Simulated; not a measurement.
## LiTaO3 (R3c): Sb_O, q = −1

Aim: the structure, spin and electronic states of Sb_O in LiTaO3 (R3c) with charge −1. The model is a cell of 80 host atoms with 1 O taken out and 1 Sb put in.

Program: an electronic-structure code. Level of theory: plane-wave PAW DFT, PBEsol; relaxation and single points of a defect supercell at fixed charge in a uniform background. Results are calculated unless marked as measured.

**1. Set-up**

The cell holds 80 atoms: 16 Li, 16 Ta, 47 O and 1 Sb. Its edges and angles: a = 10.934 Å, b = 10.934 Å, c = 10.934 Å, α = 56.1°, β = 56.1°, γ = 56.1°. It derives from LiTaO3 (space group R3c). Nearest the centre at fractional (0.682, 0.362, 0.559): Sb56 at 0.00 Å, Ta3 at 1.92 Å, Li42 at 2.04 Å, Ta54 at 2.06 Å, Li51 at 2.28 Å, O58 at 2.72 Å, O57 at 2.72 Å, O15 at 2.79 Å. The cell carries charge −1.

As a file:

```xyz
80
Lattice="5.1392 2.9671 9.1830 -5.1392 2.9671 9.1830 0.0000 -5.9342 9.1830" Properties=species:S:1:pos:R:3 pbc="T T T"
Li    0.0000    0.0000    3.8900
Li    0.0000    0.0000   10.7772
Ta    0.0000    0.0000   13.7634
Ta    0.0000    0.0000    6.8761
O     0.6359    1.5305    7.8359
O    -0.9262    1.2690    5.5401
O     1.5621    0.1676    5.5401
O    -0.6359   -1.4367    5.5401
O    -1.6434   -0.2145    7.8359
O     1.0075   -1.3160    7.8359
Li    0.0000   -2.9671    8.4815
Li    0.0000   -2.9671   15.3687
Ta    0.0000   -2.9671   18.3549
Ta    0.0000   -2.9671   11.4676
O     0.6359   -1.4367   12.4274
O    -0.9262   -1.6981   10.1316
O     1.5621   -2.7995   10.1316
O    -0.6359   -4.4038   10.1316
O    -1.6434   -3.1816   12.4274
O     1.0075   -4.2831   12.4274
Li   -2.5696    1.4836    8.4815
Li   -2.5696    1.4836   15.3687
Ta   -2.5696    1.4836   18.3549
Ta   -2.5696    1.4836   11.4676
O    -1.9337    3.0140   12.4274
O    -3.4958    2.7526   10.1316
O    -1.0075    1.6512   10.1316
O    -3.2055    0.0469   10.1316
O    -4.2130    1.2690   12.4274
O    -1.5621    0.1676   12.4274
Li   -2.5696   -1.4836   13.0730
Li   -2.5696   -1.4836   19.9602
Ta   -2.5696   -1.4836   22.9464
Ta   -2.5696   -1.4836   16.0591
O    -1.9337    0.0469   17.0189
O    -3.4958   -0.2145   14.7231
O    -1.0075   -1.3160   14.7231
O    -3.2055   -2.9202   14.7231
O    -4.2130   -1.6981   17.0189
O    -1.5621   -2.7995   17.0189
Li    2.5696    1.4836    8.4815
Li    2.5696    1.4836   15.3687
Ta    2.5696    1.4836   18.3549
Ta    2.5696    1.4836   11.4676
O     3.2055    3.0140   12.4274
O     1.6434    2.7526   10.1316
O     4.1317    1.6512   10.1316
O     1.9337    0.0469   10.1316
O     0.9262    1.2690   12.4274
O     3.5771    0.1676   12.4274
Li    2.5696   -1.4836   13.0730
Li    2.5696   -1.4836   19.9602
Ta    2.5696   -1.4836   22.9464
Ta    2.5696   -1.4836   16.0591
O     3.2055    0.0469   17.0189
Sb    1.6434   -0.2145   14.7231
O     4.1317   -1.3160   14.7231
O     1.9337   -2.9202   14.7231
O     0.9262   -1.6981   17.0189
O     3.5771   -2.7995   17.0189
Li    0.0000    2.9671   13.0730
Li    0.0000    2.9671   19.9602
Ta    0.0000    2.9671   22.9464
Ta    0.0000    2.9671   16.0591
O     0.6359    4.4976   17.0189
O    -0.9262    4.2362   14.7231
O     1.5621    3.1347   14.7231
O    -0.6359    1.5305   14.7231
O    -1.6434    2.7526   17.0189
O     1.0075    1.6512   17.0189
Li    0.0000    0.0000   17.6645
Li    0.0000    0.0000   24.5517
Ta    0.0000    0.0000   27.5379
Ta    0.0000    0.0000   20.6506
O     0.6359    1.5305   21.6104
O    -0.9262    1.2690   19.3146
O     1.5621    0.1676   19.3146
O    -0.6359   -1.4367   19.3146
O    -1.6434   -0.2145   21.6104
O     1.0075   -1.3160   21.6104
```

Known beforehand: the electronic dielectric constant, (5.06, 5.06, 5.17), and the static one, (42.66, 42.66, 37.55), from a response run on this crystal (DFPT, PBEsol) at that run's own cell.

The cell's shortest repeat is 10.3 Å.

**2. Geometry, PBEsol**

Each atom starts 0.05 Å or so off its site in a random direction. Forces are taken at one point at (¼, ¼, ¼). The cell holds 1 electron more than the neutral one, with a uniform background that keeps it neutral on the whole.

qm1.relax/input.yaml

```yaml
crystal:
  lattice:
    - [2.56960308, 1.48356101, 4.59149847]
    - [-2.56960308, 1.48356101, 4.59149847]
    - [0.0, -2.96712207, 4.59149845]
  atoms:
    - { symbol: Li, position: [0.28240328, 0.28240328, 0.28240328] }
    - { symbol: Li, position: [0.78240328, 0.78240328, 0.78240328] }
    - { symbol: Ta, position: [0.99919127, 0.99919127, 0.99919127] }
    - { symbol: Ta, position: [0.49919127, 0.49919127, 0.49919127] }
    - { symbol: O, position: [0.86454189, 0.61706691, 0.22499564] }
    - { symbol: O, position: [0.36454189, 0.72499564, 0.11706691] }
    - { symbol: O, position: [0.72499564, 0.11706691, 0.36454189] }
    - { symbol: O, position: [0.11706691, 0.36454189, 0.72499564] }
    - { symbol: O, position: [0.22499564, 0.86454189, 0.61706691] }
    - { symbol: O, position: [0.61706691, 0.22499564, 0.86454189] }
  supercell: [2, 2, 2]
  defects: [{ substitution: { at: 55, symbol: Sb } }]
total_charge: -1
basis:
  ecutwfc: 420
  xc_grid: 2
hamiltonian:
  xc: pbesol
kpoints:
  mp_grid: { grid: [1, 1, 1], shift: [0.25, 0.25, 0.25] }
scf:
  occupations: { method: fixed }
  max_iter: 100
output:
  forces: true
  charged_corrections:
    epsilon: [5.06, 5.06, 5.17]
    static_epsilon: [42.66, 42.66, 37.55]
relax:
  f_tol: 0.02
  max_steps: 80
  random_displacement: { amplitude: 0.05, seed: 5631 }
checkpoint:
  write: "../qm1.relax.run"
  compress: false
  write_wavefunctions: true
  write_every: 100000
```

Command:

```sh
$ dft run input.yaml --threads 4 --pin off --max-ram 7536MiB --backend cpu --events-out ev --progress --plain --runs-dir out
```

Numbers of over 12 decimals in the logs are rounded to 6 here.

Output:

```text
[... repeated set-up lines and file paths are left out, and long positions are rounded to six places ...]
Engine: dft, aarch64-unknown-linux-gnu
Pseudopotentials: kind: paw
Pseudopotential: Li, paw, valence charge 3, recommended cutoff 420 eV (normal), Li.paw
Pseudopotential: Ta, paw, valence charge 13, recommended cutoff 420 eV (normal), Ta.paw
Pseudopotential: O, paw, valence charge 6, recommended cutoff 420 eV (normal), O.paw
Pseudopotential: Sb, paw, valence charge 15, recommended cutoff 420 eV (normal), Sb.paw
Functional definition: PBEsol
  exchange = pbesol_x
  correlation = pbesol_c
Crystal: 80 atoms, lattice volume = 840.170 Å³
Basis set: ecut = 420 eV, 16399 PW (Γ), exchange–correlation on 150×150×150 points (8 copies of the dense FFT grid, shifted against one another)
Bands: 357, of which v1, the nominal top of the filled ones, is band 277 counted from 1 (276 counted from 0)
Symmetry: 1 space group operations
k-points: 1
Non-local potential: Li, projectors of the file, l = 0: 3, l = 1: 2, l = 2: 1
Non-local potential: Ta, projectors of the file, l = 0: 3, l = 1: 2, l = 2: 2, l = 3: 1
Non-local potential: O, projectors of the file, l = 0: 2, l = 1: 2, l = 2: 1
Non-local potential: Sb, projectors of the file, l = 0: 2, l = 1: 2, l = 2: 2, l = 3: 2
PAW form: soft (Blöchl's): semilocal exchange-correlation on the pseudo side does not see the compensation charge
PAW frozen core: Ta, regenerated for the run's functional, and the local potential with it (the file was generated under x = pbe(κ = 0.804, μ = 0.219515), c = pbe(β = 0.066725))
PAW frozen core: O, regenerated for the run's functional, and the local potential with it (the file was generated under x = pbe(κ = 0.804, μ = 0.219515), c = pbe(β = 0.066725))
PAW frozen core: Sb, regenerated for the run's functional, and the local potential with it (the file was generated under x = pbe(κ = 0.804, μ = 0.219515), c = pbe(β = 0.066725))
PAW one-centre angular grid: Li, 110 points (default); XC on 64 Gauss nodes
PAW one-centre angular grid: Ta, 590 points (default); XC on 64 Gauss nodes
PAW one-centre angular grid: O, 110 points (default); XC on 64 Gauss nodes
PAW one-centre angular grid: Sb, 590 points (default); XC on 64 Gauss nodes
Initial density: superposition of atomic densities (neutral atoms scaled as one to the charged cell's electrons: chi_scale 0, normalization atom), corrected by the library's trained network
Initial wavefunctions: pseudopotential atomic-orbital guess
Functional: x = pbesol(κ = 0.804, μ = 0.123457), c = pbesol(β = 0.046)
SCF iter   1: F=—  HF=-192983.803539 eV  |F-HF|=—  |Δ(HF+E_count)|=         —  Δρ=2.17e-2  dr2=4.24e0  ethr=1.77e-3  ⟨swp⟩=5.0  Hψ=1120  notcnv=0  defer=78
preconditioner: auto → Resta (q_TF=auto, 2.545 Å⁻¹)  ε∞=5.2  [insulator: Δε(μ)=1.891 eV  Ē_g=12.322 eV  n_scr=234 (ndim 8)  ℏωp=25.1 eV  f_vac=0.017  ε∞_Penn≈5.2]
SCF iter   2: F=—  HF=-192982.848717 eV  |F-HF|=—  |Δ(HF+E_count)|=   9.55e-1  Δρ=6.18e-3  dr2=3.85e-1  ethr=7.66e-4  ⟨swp⟩=2.0  Hψ=518  notcnv=0  defer=76
SCF iter   3: F=—  HF=-192982.769337 eV  |F-HF|=—  |Δ(HF+E_count)|=   7.94e-2  Δρ=2.74e-3  dr2=9.59e-2  ethr=6.94e-5  ⟨swp⟩=3.0  Hψ=432  notcnv=0  defer=78
SCF iter   4: F=—  HF=-192982.746592 eV  |F-HF|=—  |Δ(HF+E_count)|=   2.27e-2  Δρ=1.21e-3  dr2=2.10e-2  ethr=1.73e-5  ⟨swp⟩=3.0  Hψ=532  notcnv=0  defer=78
SCF iter   5: F=—  HF=-192982.741434 eV  |F-HF|=—  |Δ(HF+E_count)|=   5.16e-3  Δρ=4.33e-4  dr2=2.09e-3  ethr=3.79e-6  ⟨swp⟩=2.0  Hψ=517  notcnv=0  defer=78
SCF iter   6: F=—  HF=-192982.741113 eV  |F-HF|=—  |Δ(HF+E_count)|=   3.21e-4  Δρ=1.32e-4  dr2=2.15e-4  ethr=3.77e-7  ⟨swp⟩=2.0  Hψ=528  notcnv=0  defer=78
SCF iter   7: F=—  HF=-192982.741087 eV  |F-HF|=—  |Δ(HF+E_count)|=   2.53e-5  Δρ=4.21e-5  dr2=2.31e-5  ethr=3.88e-8  ⟨swp⟩=2.0  Hψ=429  notcnv=0  defer=78
SCF iter   8: F=-192982.741081 eV  HF=-192982.741088 eV  |F-HF|=7.10e-6  |Δ(HF+E_count)|=   7.54e-7  Δρ=3.55e-5  dr2=9.46e-6  ethr=1.81e-9  ⟨swp⟩=4.0  Hψ=1061  notcnv=0
SCF 1 converged in 8 iterations: F = -192982.741081 eV  dr2 = 9.46e-6
  greatest PAW one-centre occupation: 1.007 electrons in one spin orbital (limit 2), on the Sb atom at site 55 (counted from 0), in its partial waves of l = 2
relax step   1: F+E_penalty+E_count = -192982.74108106 eV  Δ(F+E_penalty+E_count) = +0.000e0 eV  max|allowed force component| = 2.869e1 eV/Å  Δτ_max = 0.0000 Å  (8 SCF iters, dr2 threshold 1.00e-5 eV, accepted)
[... the SCF cycles and remarks between the steps are left out from here to the last step ...]
relax step   2: F+E_penalty+E_count = -192991.30667581 eV  Δ(F+E_penalty+E_count) = -8.566e0 eV  max|allowed force component| = 7.715e0 eV/Å  Δτ_max = 0.1949 Å  (7 SCF iters, dr2 threshold 1.00e-4 eV, accepted)
relax step   3: F+E_penalty+E_count = -192995.40452511 eV  Δ(F+E_penalty+E_count) = -4.098e0 eV  max|allowed force component| = 3.594e0 eV/Å  Δτ_max = 0.1948 Å  (7 SCF iters, dr2 threshold 1.00e-4 eV, accepted)
relax step   4: F+E_penalty+E_count = -192997.14039033 eV  Δ(F+E_penalty+E_count) = -1.736e0 eV  max|allowed force component| = 1.716e0 eV/Å  Δτ_max = 0.1949 Å  (6 SCF iters, dr2 threshold 1.00e-4 eV, accepted)
relax step   5: F+E_penalty+E_count = -192997.94361026 eV  Δ(F+E_penalty+E_count) = -8.032e-1 eV  max|allowed force component| = 6.703e-1 eV/Å  Δτ_max = 0.1949 Å  (6 SCF iters, dr2 threshold 1.00e-4 eV, accepted)
relax step   6: F+E_penalty+E_count = -192998.31516266 eV  Δ(F+E_penalty+E_count) = -3.716e-1 eV  max|allowed force component| = 6.863e-1 eV/Å  Δτ_max = 0.1939 Å  (7 SCF iters, dr2 threshold 6.86e-5 eV, accepted)
relax step   7: F+E_penalty+E_count = -192998.63595274 eV  Δ(F+E_penalty+E_count) = -3.208e-1 eV  max|allowed force component| = 4.536e-1 eV/Å  Δτ_max = 0.2000 Å  (7 SCF iters, dr2 threshold 7.19e-5 eV, accepted)
relax step   8: F+E_penalty+E_count = -192998.67200468 eV  Δ(F+E_penalty+E_count) = -3.605e-2 eV  max|allowed force component| = 7.781e-1 eV/Å  Δτ_max = 0.1962 Å  (7 SCF iters, dr2 threshold 8.99e-5 eV, accepted)
relax step   9: F+E_penalty+E_count = -192998.79792661 eV  Δ(F+E_penalty+E_count) = -1.259e-1 eV  max|allowed force component| = 5.713e-1 eV/Å  Δτ_max = 0.2000 Å  (7 SCF iters, dr2 threshold 1.00e-4 eV, accepted)
relax step  10: F+E_penalty+E_count = -192998.91317711 eV  Δ(F+E_penalty+E_count) = -1.153e-1 eV  max|allowed force component| = 3.543e-1 eV/Å  Δτ_max = 0.0727 Å  (5 SCF iters, dr2 threshold 1.00e-4 eV, accepted)
relax step  11: F+E_penalty+E_count = -192998.97377865 eV  Δ(F+E_penalty+E_count) = -6.060e-2 eV  max|allowed force component| = 2.613e-1 eV/Å  Δτ_max = 0.0587 Å  (6 SCF iters, dr2 threshold 4.83e-5 eV, accepted)
relax step  12: F+E_penalty+E_count = -192998.99551555 eV  Δ(F+E_penalty+E_count) = -2.174e-2 eV  max|allowed force component| = 1.606e-1 eV/Å  Δτ_max = 0.0309 Å  (5 SCF iters, dr2 threshold 2.63e-5 eV, accepted)
relax step  13: F+E_penalty+E_count = -192999.00854052 eV  Δ(F+E_penalty+E_count) = -1.302e-2 eV  max|allowed force component| = 2.521e-1 eV/Å  Δτ_max = 0.2000 Å  (7 SCF iters, dr2 threshold 9.75e-6 eV, accepted)
relax step  14: F+E_penalty+E_count = -192999.03124731 eV  Δ(F+E_penalty+E_count) = -2.271e-2 eV  max|allowed force component| = 9.216e-2 eV/Å  Δτ_max = 0.0234 Å  (5 SCF iters, dr2 threshold 2.40e-5 eV, accepted)
relax step  15: F+E_penalty+E_count = -192999.04038939 eV  Δ(F+E_penalty+E_count) = -9.142e-3 eV  max|allowed force component| = 6.782e-2 eV/Å  Δτ_max = 0.0398 Å  (7 SCF iters, dr2 threshold 1.14e-6 eV, accepted)
relax step  16: F+E_penalty+E_count = -192999.06133056 eV  Δ(F+E_penalty+E_count) = -2.094e-2 eV  max|allowed force component| = 1.028e-1 eV/Å  Δτ_max = 0.1923 Å  (8 SCF iters, dr2 threshold 6.15e-7 eV, accepted)
relax step  17: F+E_penalty+E_count = -192999.06849940 eV  Δ(F+E_penalty+E_count) = -7.169e-3 eV  max|allowed force component| = 8.524e-2 eV/Å  Δτ_max = 0.0171 Å  (5 SCF iters, dr2 threshold 5.72e-6 eV, accepted)
relax step  18: F+E_penalty+E_count = -192999.07511037 eV  Δ(F+E_penalty+E_count) = -6.611e-3 eV  max|allowed force component| = 6.928e-2 eV/Å  Δτ_max = 0.1132 Å  (6 SCF iters, dr2 threshold 5.00e-6 eV, accepted)
relax step  19: F+E_penalty+E_count = -192999.07855012 eV  Δ(F+E_penalty+E_count) = -3.440e-3 eV  max|allowed force component| = 6.318e-2 eV/Å  Δτ_max = 0.0427 Å  (6 SCF iters, dr2 threshold 3.17e-6 eV, accepted)
relax step  20: F+E_penalty+E_count = -192999.08054312 eV  Δ(F+E_penalty+E_count) = -1.993e-3 eV  max|allowed force component| = 3.694e-2 eV/Å  Δτ_max = 0.0121 Å  (5 SCF iters, dr2 threshold 2.64e-6 eV, accepted)
relax step  21: F+E_penalty+E_count = -192999.08189128 eV  Δ(F+E_penalty+E_count) = -1.348e-3 eV  max|allowed force component| = 2.448e-2 eV/Å  Δτ_max = 0.0320 Å  (6 SCF iters, dr2 threshold 4.67e-7 eV, accepted)
relax step  22: F+E_penalty+E_count = -192999.08263001 eV  Δ(F+E_penalty+E_count) = -7.387e-4 eV  max|allowed force component| = 1.809e-2 eV/Å  Δτ_max = 0.0177 Å  (7 SCF iters, accepted)
SCF iter   1: F=—  HF=-192999.083678 eV  |F-HF|=—  |Δ(HF+E_count)|=         —  Δρ=5.75e-4  dr2=2.38e-3  ethr=5.40e-6  ⟨swp⟩=5.0  Hψ=707  notcnv=0  defer=78
SCF iter   2: F=—  HF=-192999.083357 eV  |F-HF|=—  |Δ(HF+E_count)|=   3.21e-4  Δρ=3.05e-4  dr2=6.06e-4  ethr=4.29e-7  ⟨swp⟩=2.0  Hψ=567  notcnv=0  defer=78
SCF iter   3: F=—  HF=-192999.083294 eV  |F-HF|=—  |Δ(HF+E_count)|=   6.22e-5  Δρ=1.55e-4  dr2=2.09e-4  ethr=1.09e-7  ⟨swp⟩=2.0  Hψ=532  notcnv=0  defer=76
SCF iter   4: F=—  HF=-192999.083231 eV  |F-HF|=—  |Δ(HF+E_count)|=   6.35e-5  Δρ=3.21e-5  dr2=9.59e-6  ethr=3.78e-8  ⟨swp⟩=2.0  Hψ=532  notcnv=0  defer=76
SCF iter   5: F=—  HF=-192999.083342 eV  |F-HF|=—  |Δ(HF+E_count)|=   1.11e-4  Δρ=1.22e-5  dr2=1.38e-6  ethr=1.73e-9  ⟨swp⟩=2.0  Hψ=541  notcnv=0  defer=76
SCF iter   6: F=—  HF=-192999.083343 eV  |F-HF|=—  |Δ(HF+E_count)|=   2.23e-7  Δρ=6.36e-6  dr2=3.22e-7  ethr=2.49e-10  ⟨swp⟩=2.0  Hψ=532  notcnv=0  defer=76
SCF iter   7: F=-192999.083343 eV  HF=-192999.083343 eV  |F-HF|=1.49e-8  |Δ(HF+E_count)|=   2.69e-8  Δρ=2.45e-6  dr2=4.91e-8  ethr=1.81e-11  ⟨swp⟩=4.0  Hψ=1060  notcnv=0
SCF 23 converged in 7 iterations: F = -192999.083343 eV  dr2 = 4.91e-8
relax step  23: F+E_penalty+E_count = -192999.08334261 eV  Δ(F+E_penalty+E_count) = -7.126e-4 eV  max|allowed force component| = 1.735e-2 eV/Å  Δτ_max = 0.0219 Å  (7 SCF iters, accepted)
NSCF: frozen V_eff on 1 k-points
the band table was solved once a step of the walk had ended and its energy, with any forces and stress, was formed, with the checks that follow a solve (1547 applications of the Hamiltonian). They found nothing against the state; [...]
SCF converged after 7 iterations
Free energy (F): -192999.083343 eV
Harris-Foulkes:  -192999.083343 eV  (|F-HF|=1.49e-8)
Internal energy: -192999.083343 eV  (E = F + TS)
E sigma→0 (E₀):  -192999.083343 eV
Fermi energy:    10.604021 eV
--- Per-component energies (eV) ---
  E_band       = -4638.544676
  E_kinetic    = 14654.513310
  E_local      = -32362.587026  (includes V_loc(G=0)·N_el)
  E_nonlocal   = 2386.969412
  E_hartree    = 11445.876422
  E_xc         = -7217.090906
  E_vxc        = -7989.806486  (∫ρ·V_xc dr)
  E_paw        = -144349.176191  (= ΣΔE_a)
  E_vpaw       = -4219.504949  (= ΣTr[D̂ρ^β])
  E_aug_tail   = 0.118543  (compensation charges beyond the density's cutoff)
  E_ewald      = -37563.115639
  E_core_change = 5.408732  (= ΣΔE_core)
  E_smearing   = -0.000000  (= −TS)
  E_closure    = 0.000000  (closes the sum)
  E_deformation_potential = -18.576974  (in the stress; not in F)
  Σ components = -192999.083343   (vs F -192999.083343, Δ=0.00e0)
--- Forces (eV/Å), atoms counted from 1 ---
  atom   1  Li     0.00077011     0.00074462     0.00179980
  atom   2  Li    -0.00049850    -0.00074755     0.00038166
  atom   3  Ta    -0.00653835     0.00353183     0.00154886
  [... 11 atoms left out ...]
  atom  15  O     -0.00047149    -0.00075723    -0.00192520
  [... 26 atoms left out ...]
  atom  42  Li    -0.00342500    -0.01537021    -0.00317864
  [... 8 atoms left out ...]
  atom  51  Li    -0.00471213    -0.00102724     0.00130708
  [... 2 atoms left out ...]
  atom  54  Ta    -0.00160383     0.01170855     0.01076392
  atom  55  O      0.00165353     0.00033148    -0.00279221
  atom  56  Sb    -0.00246560     0.00431170     0.00238926
  atom  57  O      0.00252397    -0.00447745     0.00416988
  atom  58  O     -0.00218955     0.00295375    -0.00226144
  atom  59  O      0.00557001     0.00362504    -0.00174653
  [... 21 atoms left out ...]
  max |Σ_I F_I| component: 1.28e-4 eV/Å
--- Charged-cell corrections in eV (Makov–Payne, q = -1.000 e, ε = [42.660, 42.660, 37.550]) ---
  F (periodic)     = -192999.083343  (uncorrected; the corrections below are reported, never added to it)
  E_corr1          = +0.053693  (monopole, q²α_M/2ε̄L, of the cell on which ε is isotropic)
  F Makov-Payne    = -192999.029649  (F + E_corr1; no measured alignment; for a localised charge, not one spread in a band: unchecked)
  no potential alignment in this run, which stands beside a crystal: run the host's input off dft write-host-input, and read the two finished runs by dft place-levels (neither reads a slab, a wire or a sheet, whose cell leaves a vacuum)
--- Band table (eV) ---
  k-point 0: bands = ["-58.8583", "-58.8531", "-58.8435", "-58.8269", [... 349 left out ...] "18.1855", "18.2852", "18.3396", "18.3863"]
--- Relaxed structure (23 steps of the walk, 23 accepted, 0 SCFs on fresh bases) ---
  F+E_penalty+E_count = -192999.08334261 eV   max|allowed force component| = 1.735e-2 eV/Å
  atoms:
    - { symbol: Li, position: [0.134931, 0.141479, 0.152995] }
    - { symbol: Li, position: [0.385771, 0.394504, 0.383783] }
    - { symbol: Ta, position: [0.479005, 0.513222, 0.492628] }
    [... 11 atoms left out ...]
    - { symbol: O, position: [0.421535, 0.314505, 0.612637] }
    [... 26 atoms left out ...]
    - { symbol: Li, position: [0.962489, 0.476001, 0.280135] }
    [... 8 atoms left out ...]
    - { symbol: Li, position: [0.612190, 0.136975, 0.646696] }
    [... 2 atoms left out ...]
    - { symbol: Ta, position: [0.756661, 0.237271, 0.760659] }
    - { symbol: O, position: [0.935396, 0.302841, 0.632369] }
    - { symbol: Sb, position: [0.777166, 0.336107, 0.459395] }
    - { symbol: O, position: [0.878196, 0.023450, 0.716392] }
    - { symbol: O, position: [0.560741, 0.186222, 0.849314] }
    - { symbol: O, position: [0.617055, 0.424695, 0.808989] }
    [... 21 atoms left out ...]
```

Wall time 4.8 min (4 threads of Arm Neoverse V2, shared host); peak memory 2 GiB.

The steps of the relaxation (22 of 23):

```csv
step,energy less that of the first step (eV),largest force component (eV/Å)
1,0.0000,28.6861
2,-8.5656,7.7152
3,-12.6634,3.5939
4,-14.3993,1.7156
5,-15.2025,0.6703
6,-15.5741,0.6863
7,-15.8949,0.4536
8,-15.9309,0.7781
9,-16.0568,0.5713
10,-16.1721,0.3543
11,-16.2327,0.2613
13,-16.2675,0.2521
14,-16.2902,0.0922
15,-16.2993,0.0678
16,-16.3203,0.1028
17,-16.3274,0.0852
18,-16.3340,0.0693
19,-16.3375,0.0632
20,-16.3395,0.0369
21,-16.3408,0.0245
22,-16.3415,0.0181
23,-16.3423,0.0173
```

The atoms that moved most (Å, from the sites as typed, ahead of the random displacement):

```csv
atom,dx,dy,dz,length
Li42,-0.068,1.121,0.413,1.196
Sb56,0.625,0.790,-0.282,1.046
O49,-0.324,0.074,-0.283,0.437
O50,0.206,-0.223,-0.277,0.411
O57,0.262,-0.261,0.135,0.394
O8,0.373,-0.005,0.047,0.376
O67,-0.225,0.222,-0.071,0.324
Li51,-0.126,-0.133,-0.255,0.314
```

The largest force component ends at 0.0173 eV/Å, within the tolerance of 0.02 eV/Å. The energy fell by 16.34 eV, counted from the randomly displaced start.

Neighbours of Sb56 at the end:

```csv
atom,distance (Å)
Li42,2.443
Ta3,2.632
Li51,2.733
Ta54,2.746
O8,2.795
O50,2.818
Ta44,2.889
Ta63,2.894
O49,2.939
O67,2.940
```

(Continued in part 2 of 2.)

[Logs are printed without paths, hosts, clocks, repeated set-up lines and the standing remarks that a program may print on its own settings, such as how far it seeks lower states.]

[Hosts, paths, dates, database ids (printed as entryN), source tags and the programs' standing remarks are cut or masked in the printed files.]

[A defect's name tells the site on which it was built; relaxed atoms can leave that site.]

[For some hosts the program warned that the k-mesh of the response run may be too coarse for force constants and the static dielectric constant; such warnings are not shown here.]
